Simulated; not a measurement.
# NiH (Fm-3m): converging a phonon calculation, part 2 of 2

Aim: how dense must the meshes and how high the cutoff be for the phonons of NiH (Fm-3m)?

DFT PBEsol, scalar-relativistic, plane waves, PAW; PAW set soft_1.

So far, highest frequency on the path or at a solved wavevector (cm⁻¹): 975 in steps 3, 4 and 11. The relaxed cell has a = 3.670 Å (conventional setting).

### 13. Side by side (continued)

The runs together, line C_V. C_V against temperature; values in J/mol-atom/K:

| temperature (K) | 16×16×16 | 20×20×20 | 30×30×30 |
| --- | --- | --- | --- |
| 0 | 0 | 0 | 0 |
| 50 | 2.09 | 2.10 | 2.11 |
| 100 | 6.99 | 7.00 | 7.01 |
| 150 | 9.99 | 10.0 | 10.0 |
| 200 | 12.4 | 12.4 | 12.4 |
| 250 | 14.5 | 14.5 | 14.5 |
| 300 | 16.4 | 16.4 | 16.4 |
| 350 | 17.8 | 17.9 | 17.9 |
| 400 | 19.0 | 19.1 | 19.1 |
| 450 | 20.0 | 20.0 | 20.0 |
| 500 | 20.7 | 20.8 | 20.8 |
| 550 | 21.4 | 21.4 | 21.4 |
| 600 | 21.8 | 21.9 | 21.9 |
| 650 | 22.2 | 22.3 | 22.3 |
| 700 | 22.6 | 22.6 | 22.6 |
| 750 | 22.9 | 22.9 | 22.9 |
| 800 | 23.1 | 23.1 | 23.1 |
| 850 | 23.3 | 23.3 | 23.3 |
| 900 | 23.4 | 23.5 | 23.5 |
| 950 | 23.6 | 23.6 | 23.6 |
| 1000 | 23.7 | 23.7 | 23.7 |

### 14. Another cutoff, cutoff 170 eV, q mesh 2×2×2

The cutoff is set to 170 eV on a small fixed q mesh.

input.yaml

```yaml
crystal:
  lattice:
    - [0.0, 1.8349658991, 1.8349658991]
    - [1.8349658991, 0.0, 1.8349658991]
    - [1.8349658991, 1.8349658991, 0.0]
  atoms:
    - { symbol: Ni, position: [0.0, 0.0, 0.0] }
    - { symbol: H, position: [0.5, 0.5, 0.5] }
kpoints:
  mp_grid: { grid: [20, 20, 20] }
hamiltonian:
  xc: pbesol
  pseudopotentials: { kind: paw, paw: { folder: soft_1 }, xc_functional: pbe }
scf:
  occupations: { method: methfessel_paxton, width: 0.2 }
output:
  eigenvalues: true
phonons:
  method: dfpt
  qmesh: [2, 2, 2]
  temperatures: { t_max: 1000, t_step: 50 }
  qpath:
    path:
      - [[0.0, 0.0, 0.0], [0.5, 0.0, 0.5], [0.625, 0.25, 0.625]]
      - [[0.375, 0.375, 0.75], [0.0, 0.0, 0.0], [0.5, 0.5, 0.5], [0.5, 0.25, 0.75], [0.5, 0.0, 0.5]]
    npoints: 10
basis:
  ecutwfc: 170
```

The run is started by

```console
dft run input.yaml --threads 4 --pin off --max-ram 10240MiB --backend cpu --events-out ev --progress --plain --runs-dir out
```

Elapsed: 8.7 s, on 4 threads of AMD EPYC 9R14 (Zen 4), shared host; peak memory 1 GiB.

The run finished; it serves as a test, and its numbers are not taken as the result.

### 15. Another cutoff, cutoff 230 eV, q mesh 2×2×2

The cutoff is set to 230 eV on a small fixed q mesh.

input.yaml: that of step 14 with these lines changed.

```diff
@@ -27,2 +27,2 @@
 basis:
-  ecutwfc: 170
+  ecutwfc: 230
```

Wall time 23 s (4 threads); peak memory 1.1 GiB.

The run finished; it serves as a test, and its numbers are not taken as the result.

### 16. Another cutoff, cutoff 290 eV, q mesh 2×2×2

The cutoff is set to 290 eV on a small fixed q mesh.

input.yaml: that of step 15 with these lines changed.

```diff
@@ -27,2 +27,2 @@
 basis:
-  ecutwfc: 230
+  ecutwfc: 290
```

Elapsed: 22 s, on 4 threads; peak memory 1.2 GiB.

The run finished; it serves as a test, and its numbers are not taken as the result.

### 17. Another cutoff, cutoff 360 eV, q mesh 2×2×2

The cutoff is set to 360 eV on a small fixed q mesh.

input.yaml: that of step 16 with these lines changed.

```diff
@@ -27,2 +27,2 @@
 basis:
-  ecutwfc: 290
+  ecutwfc: 360
```

Elapsed: 23 s, on 4 threads; peak memory 1.3 GiB; 84 s of CPU time.

Frequencies (cm⁻¹) solved at each irreducible wavevector; negative means imaginary. Frequencies by wavevector, by row:

| q in reciprocal lattice units | star | mode 1 | mode 2 | mode 3 | mode 4 | mode 5 | mode 6 |
| --- | --- | --- | --- | --- | --- | --- | --- |
| 0 0 0 | 1 | 0 | 0 | 0 | 595.2 | 595.2 | 595.2 |
| 0 0 -0.5 | 4 | 148.2 | 148.2 | 290.9 | 729.8 | 729.8 | 976.8 |
| 0 -0.5 -0.5 | 3 | 189 | 189 | 252.4 | 648.4 | 648.4 | 789.8 |

The highest optical mode at the zone centre (no LO-TO term) is 595.2 cm⁻¹, +1.5 cm⁻¹ against the base run.

### 18. Another cutoff, cutoff 550 eV, q mesh 2×2×2

The cutoff is set to 550 eV on a small fixed q mesh.

input.yaml: that of step 17 with these lines changed.

```diff
@@ -27,2 +27,2 @@
 basis:
-  ecutwfc: 360
+  ecutwfc: 550
```

It took 35 s on 4 threads; peak memory 1.7 GiB.

Frequencies (cm⁻¹) solved at each irreducible wavevector; negative means imaginary. Frequencies by wavevector, by row:

| q in reciprocal lattice units | star | mode 1 | mode 2 | mode 3 | mode 4 | mode 5 | mode 6 |
| --- | --- | --- | --- | --- | --- | --- | --- |
| 0 0 0 | 1 | 0 | 0 | 0 | 597.3 | 597.3 | 597.3 |
| 0 0 -0.5 | 4 | 148.7 | 148.7 | 291.1 | 732.1 | 732.1 | 977.4 |
| 0 -0.5 -0.5 | 3 | 189.3 | 189.3 | 252.5 | 649.4 | 649.4 | 789.8 |

The highest optical mode at the zone centre (no LO-TO term) is 597.3 cm⁻¹, +3.6 cm⁻¹ against the base run.

### 19. What came out

```yaml
mean_frequency_q_mesh_2x2x2: 468 cm⁻¹
mean_frequency_q_mesh_3x3x3: 462 cm⁻¹
mean_frequency_q_mesh_6x6x6: 462 cm⁻¹
highest_optical_mode_at_the_zone_centre_no_lo_to_term_k_mesh_6x6x6: 647 cm⁻¹
highest_optical_mode_at_the_zone_centre_no_lo_to_term_k_mesh_10x10x10: 605 cm⁻¹
highest_optical_mode_at_the_zone_centre_no_lo_to_term_k_mesh_16x16x16: 594 cm⁻¹
highest_optical_mode_at_the_zone_centre_no_lo_to_term_k_mesh_20x20x20: 594 cm⁻¹
highest_optical_mode_at_the_zone_centre_no_lo_to_term_k_mesh_30x30x30: 596 cm⁻¹
highest_optical_mode_at_the_zone_centre_no_lo_to_term_cutoff_170_ev: 1610 cm⁻¹
highest_optical_mode_at_the_zone_centre_no_lo_to_term_cutoff_230_ev: 754 cm⁻¹
highest_optical_mode_at_the_zone_centre_no_lo_to_term_cutoff_290_ev: 557 cm⁻¹
highest_optical_mode_at_the_zone_centre_no_lo_to_term_cutoff_360_ev: 595 cm⁻¹
highest_optical_mode_at_the_zone_centre_no_lo_to_term_cutoff_550_ev: 597 cm⁻¹
```

Over the whole q mesh series, coarse runs included, the mean frequency runs from 461.8 to 467.9 cm⁻¹; from 3×3×3 on it stays within 0.3 cm⁻¹ of the finest run (6×6×6), against a tolerance of 4.6. The k mesh changes along this series too, so part of the change is its. Over the whole k mesh series, coarse runs included, the lowest mode on the q mesh (acoustic modes at Γ apart) runs from 141.3 to 148.8 cm⁻¹; from 10×10×10 on all solved modes stay within 8.9 cm⁻¹ of the finest run (30×30×30), against a tolerance of 9.7. Over the whole cutoff series, coarse runs included, the lowest mode on the q mesh (acoustic modes at Γ apart) runs from -79.6 to 506.2 cm⁻¹; from 360 eV on all solved modes stay within 2.3 cm⁻¹ of the finest run (550 eV), against a tolerance of 9.8. All runs share the cell relaxed at the base settings, which is not exactly at rest under another k mesh or cutoff. With no gap, or one that is small against the smearing, the frequencies hang on the k mesh and the smearing, most of all near Kohn anomalies. The phonon runs are without spin polarisation, although the cell has an odd electron count. The PAW files were made for PBE and serve the other functionals too. These are harmonic frequencies at zero temperature: anharmonic shifts, linewidths and thermal expansion are left out.

[Logs are printed without paths, hosts, clocks, repeated set-up lines and the standing remarks that a program may print on its own settings, such as how far it seeks lower states.]

[Hosts, paths, dates, database ids (printed as entryN), source tags and the programs' standing remarks are cut or masked in the printed files.]
